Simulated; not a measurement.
# Bands, cutoff and cost in G0W0 for InAgTe2 (I-42d), part 2 of 2

Aim: see how the G0W0 gap of InAgTe2 (I-42d) on PBE moves with empty bands and screening cutoff, and what each rung costs.

G0W0 on PBE, plane waves, PAW; PAW set soft_1. Known limits of the many-body steps: not at the basis limit; screening runs away on this mesh; d shell near the gap, gap tends to lie low; no spin-orbit coupling; coarse k mesh.

So far. Step 4 (993 empty bands, screening to 140 eV): Against the run with 4×4×4 mesh, 461 empty bands, screening to 84 eV, PAW set soft_1 files, the gap moves by −0.04 eV.

In doubt: one-shot GW on d or f shells is unsure (steps 2, 3, 4, 5, 6, 7), so the values of those runs are not to be relied on.

### Step 5. Changing the k mesh: 2×2×2 mesh, 461 empty bands, screening to 84 eV, PAW set soft_1 files

Only the mesh changes. It samples the long-range screening, which converges on its own terms. Bands and cutoff differ from the step before, so it is read against an earlier run that matches them.

Contents of input.yaml:

```yaml
crystal:
  lattice:
    - [-3.2336, 3.2336, 6.31655]
    - [3.2336, -3.2336, 6.31655]
    - [3.2336, 3.2336, -6.31655]
  atoms:
    - { symbol: In, position: [0.5, 0.5, 0.0] }
    - { symbol: In, position: [0.25, 0.75, 0.5] }
    - { symbol: Ag, position: [0.0, 0.0, 0.0] }
    - { symbol: Ag, position: [0.75, 0.25, 0.5] }
    - { symbol: Te, position: [0.375, 0.3868, 0.5118] }
    - { symbol: Te, position: [0.6132, 0.125, 0.9882] }
    - { symbol: Te, position: [0.875, 0.8632, 0.4882] }
    - { symbol: Te, position: [0.1368, 0.625, 0.0118] }
kpoints:
  mp_grid: { grid: [2, 2, 2] }
hamiltonian:
  xc: pbe
  pseudopotentials: { kind: paw, paw: { folder: soft_1 } }
scf:
  occupations: { method: fixed }
gw:
  n_empty_bands: 461
  ecut_chi: 84
  qp_bands: [v2, c2]
  qp_kpoints: band_edges
  screening: { model: contour_deformation }
```

Command:

```sh
> dft run input.yaml --threads 3 --pin off --max-ram 92160MiB --backend cuda --events-out ev --progress --plain --runs-dir out --devices 1 --max-vram 13GiB
```

Numbers of over 12 decimals in the logs are rounded to 6 here.

Output:

```text
GPUs: using 1 of 1 available (devices: 1).
[...]
concurrent solve slots: 2 of 3 are kept, ahead of what memory takes: no pass of the eigensolver takes more rounds on 2
[...]
GPU FFT provider: cuFFT
GPU libraries: cuBLAS 13.8.2, cuFFT 12.4.0, cuSOLVER 12.3.4
Crystal: 8 atoms, lattice volume = 264.188 Å³
Basis set: ecut = 420 eV, 5149 PW (Γ)
[...]
1    66      8.9404    -9.4287    -3.7519   -13.3109  0.7406     9.0715     9.0708  root
[...]
3    63      6.7398   -19.0484     2.5070   -16.1586  0.7134     6.3474     6.3569  root
     3    64      6.7398   -19.0484     2.5070   -16.1586  0.7134     6.3474     6.3569  root
     3    65      9.5918   -10.1113    -3.5883   -13.8032  0.7363     9.6958     9.6953  root
     3    66      9.5918   -10.1113    -3.5883   -13.8032  0.7363     9.6958     9.6953  root
[key lines of the parts left out:]
SCF converged after 9 iterations
Free energy (F): -54299.019383 eV
Fermi energy:    7.667135 eV
```

Elapsed: 13 s, on 1 × NVIDIA H100 80GB HBM3 (shared by 6 runs) with 3 threads of AMD EPYC 7R13 (Zen 3), shared host; peak memory 1.5 GiB; 17 s of CPU time.

This step gave:

```yaml
bands_summed: 525
rpa_eps_infinity_on_this_mesh_eigenvalues: 96.74, 96.74, 174.4
plane_waves_in_the_screening_matrix: 445
g0w0_gap_on_the_mesh: 0.8536 eV
k_of_the_valence_top: 0, 0, 0
k_of_the_conduction_bottom: 0, 0, 0
starting_gap_on_the_mesh: 0.4070 eV
least_direct_g0w0_gap_on_the_computed_points: 0.8536 eV
```

Against the run with 4×4×4 mesh, 461 empty bands, screening to 84 eV, PAW set soft_1 files, the gap moves by −0.10 eV.

### Step 6. Changing the frequency model: 4×4×4 mesh, 461 empty bands, screening to 84 eV, plasmon pole, PAW set soft_1 files

A plasmon pole stands in for the full frequency dependence of the screening; this run shows what that costs in accuracy.

input.yaml: that of step 5 with these lines changed.

```diff
@@ -15,3 +15,3 @@
 kpoints:
-  mp_grid: { grid: [2, 2, 2] }
+  mp_grid: { grid: [4, 4, 4] }
 hamiltonian:
@@ -26,2 +26,2 @@
   qp_kpoints: band_edges
-  screening: { model: contour_deformation }
+  screening: { model: godby_needs }
```

Output:

```text
GPUs: using 1 of 1 available (devices: 1).
[...]
GPU FFT provider: cuFFT
GPU libraries: cuBLAS 13.8.2, cuFFT 12.4.0, cuSOLVER 12.3.4
Crystal: 8 atoms, lattice volume = 264.188 Å³
Basis set: ecut = 420 eV, 5149 PW (Γ)
Bands: 77, of which v1, the nominal top of the filled ones, is band 64 counted from 1 (63 counted from 0)
Symmetry: 8 space group operations
[...]
k-points: 13 of 64 (time reversal used)
[...]
1    66      9.9327    -9.3457    -3.5711   -13.1291  0.8026    10.1452    10.1448  root
[...]
12    63      6.7253   -18.9148     2.2370   -16.1838  0.7857     6.2297     6.2314  root
    12    64      6.7253   -18.9148     2.2370   -16.1838  0.7857     6.2297     6.2314  root
    12    65      9.5827   -10.2355    -3.3603   -13.8127  0.8010     9.7999     9.7995  root
    12    66      9.5827   -10.2355    -3.3603   -13.8127  0.8010     9.7999     9.7995  root
[key lines of the parts left out:]
SCF converged after 9 iterations
Free energy (F): -54299.237822 eV
Fermi energy:    7.648886 eV
```

Wall time 74 s (1 × NVIDIA H100 80GB HBM3 (shared by 6 runs) with 3 threads); peak memory 3.3 GiB; 2.5 min of CPU time.

This step gave:

* bands summed: 525
* plasmon-pole fit frequency: 25.85 eV
* RPA ε∞ on this mesh (eigenvalues): 19.96, 19.96, 29.13
* plane waves in the screening matrix: 445
* G0W0 gap on the mesh: 1.019 eV
* k of the valence top: 0, 0, 0
* k of the conduction bottom: 0, 0, 0
* starting gap on the mesh: 0.4179 eV
* least direct G0W0 gap on the computed points: 1.019 eV

Against the run with 4×4×4 mesh, 461 empty bands, screening to 84 eV, PAW set soft_1 files, the gap moves by +0.07 eV.

### Step 7. Changing the files: 4×4×4 mesh, 461 empty bands, screening to 84 eV, hard PAW files

Other atomic data (hard PAW) test the pseudisation: the cutoff goes from 420 to 710 eV and the valence electrons from 128 to 144, which opens shells that were frozen.

This step: G0W0 on PBE, plane waves, PAW.

input.yaml: that of step 6 with these lines changed.

```diff
@@ -18,3 +18,3 @@
   xc: pbe
-  pseudopotentials: { kind: paw, paw: { folder: soft_1 } }
+  pseudopotentials: { kind: paw, source: dft }
 scf:
@@ -26,2 +26,2 @@
   qp_kpoints: band_edges
-  screening: { model: godby_needs }
+  screening: { model: contour_deformation }
```

Output:

```text
GPUs: using 1 of 1 available (devices: 1).
[...]
GPU FFT provider: cuFFT
GPU libraries: cuBLAS 13.8.2, cuFFT 12.4.0, cuSOLVER 12.3.4
Crystal: 8 atoms, lattice volume = 264.188 Å³
Basis set: ecut = 710 eV, 11347 PW (Γ)
Bands: 87, of which v1, the nominal top of the filled ones, is band 72 counted from 1 (71 counted from 0)
Symmetry: 8 space group operations
[...]
k-points: 13 of 64 (time reversal used)
[...]
1    74     10.9025    -9.3321    -3.5969   -13.1138  0.7349    11.0908    11.0872  root
[...]
12    71      7.6938   -18.8918     2.3193   -16.1606  0.7104     7.2352     7.2820  root
    12    72      7.6938   -18.8918     2.3193   -16.1606  0.7104     7.2352     7.2820  root
    12    73     10.5524   -10.2188    -3.3896   -13.7950  0.7350    10.7424    10.7389  root
    12    74     10.5524   -10.2188    -3.3896   -13.7950  0.7350    10.7424    10.7389  root
[key lines of the parts left out:]
SCF converged after 9 iterations
Free energy (F): -61077.079170 eV
Fermi energy:    8.617269 eV
```

Elapsed: 2.2 min, on 1 × NVIDIA H100 80GB HBM3 (shared by 6 runs) with 3 threads; peak memory 3.4 GiB; 3.3 min of CPU time.

Numbers from this step:

| Quantity | Value |
| --- | --- |
| bands summed | 533 |
| RPA ε∞ on this mesh (eigenvalues) | 19.85, 19.85, 28.89 |
| plane waves in the screening matrix | 445 |
| G0W0 gap on the mesh | 0.9500 eV |
| k of the valence top | 0, 0, 0 |
| k of the conduction bottom | 0, 0, 0 |
| starting gap on the mesh | 0.4197 eV |
| least direct G0W0 gap on the computed points | 0.9500 eV |

Against the run with 4×4×4 mesh, 461 empty bands, screening to 84 eV, PAW set soft_1 files, the gap moves by +0.001 eV.

### Step 8. Side by side

Times are wall times on 1 × NVIDIA H100 80GB HBM3 (shared by 6 runs) with 3 threads of AMD EPYC 7R13 (Zen 3), shared host, good to a factor of about two.

```tsv
mesh	files	frequency	bands summed	cutoff (eV)	start (eV)	G0W0 (eV)	time	host memory (GiB)
4×4×4	PAW set soft_1	contour deformation	227	42	0.418	0.960	43 s	1.5
4×4×4	PAW set soft_1	contour deformation	525	84	0.418	0.949	72 s	2.4
4×4×4	PAW set soft_1	contour deformation	1057	140	0.418	0.913	3.1 min	4.9
2×2×2	PAW set soft_1	contour deformation	525	84	0.407	0.854	13 s	1.5
4×4×4	PAW set soft_1	plasmon pole	525	84	0.418	1.019	74 s	3.3
4×4×4	hard PAW	contour deformation	533	84	0.420	0.950	2.2 min	3.4
```

How the two edges are built up, in eV (the quasiparticle level is the starting level plus Σx plus Σc less Vxc):

```tsv
run	edge	start	Σx	Σc	Vxc	Z	QP
227 bands	valence top	7.65	-19.78	2.13	-17.67	0.73	7.67
227 bands	conduction bottom	8.07	-10.31	-2.93	-13.81	0.75	8.63
525 bands	valence top	7.65	-19.78	1.80	-17.67	0.72	7.33
525 bands	conduction bottom	8.07	-10.31	-3.28	-13.81	0.75	8.28
1057 bands	valence top	7.65	-19.78	1.63	-17.67	0.72	7.17
1057 bands	conduction bottom	8.07	-10.31	-3.49	-13.81	0.75	8.08
```

### Step 9. Outcome

```
227 bands, 42 eV                    : 0.960 eV
525 bands, 84 eV                    : 0.949 eV
1057 bands, 140 eV                  : 0.913 eV
estimated limit in bands and cutoff : 0.88 eV
mesh and start                      : 4×4×4, PBE
```

In words: A line in one over the bands through the two highest rungs gives 0.88 eV, −0.04 eV from the top rung; the pair below gives 0.94 eV, so the estimate is still falling. The rungs stand 0.08 eV (227 bands), 0.07 eV (525 bands) and 0.04 eV (1057 bands) from it. From 227 to 1057 bands the gap moves by −0.05 eV while the time grows 4.3-fold. Σc changes by −0.51 eV at the valence top and −0.55 eV at the conduction bottom, so the levels themselves move more than the gap between them. On the 2×2×2 mesh in place of 4×4×4 the gap differs by −0.10 eV, of which −0.01 eV is already in the start. The plasmon-pole model gives +0.07 eV against contour deformation, 13 % of the correction, and saved no time in this program. Hard PAW files move the gap by +0.001 eV at equal bands and cutoff, +0.002 eV of it in the start. The 4×4×4 mesh is coarse for this cell (its supercell is 31 Å along the shortest edge). The RPA ε∞ on it, from the PBE start, is 19.94 and 29.12; such meshes misread the long-range screening, most where the gap is narrow. A d shell, filled or nearly so, lies near the gap. One-shot GW converges very slowly in bands there, not always from below, and on a semilocal start the gap tends to come out low; starts rich in exact exchange can overshoot instead. The many-body steps are scalar-relativistic: spin-orbit coupling is not in them.

[Paths, hosts, dates, memory and timing lines, banners, echoed tables and standing remarks are left out of the program output.]

[Logs are printed without paths, hosts, clocks, repeated set-up lines and the standing remarks that a program may print on its own settings, such as how far it seeks lower states.]

[Runs of the session that timed out or met a known fault of the program may be left out.]

[Cells called generated may have been cut or substituted from an entry of the Crystallography Open Database or the Materials Project.]

[Hosts, paths, dates, database ids (printed as entryN), source tags and the programs' standing remarks are cut or masked in the printed files.]
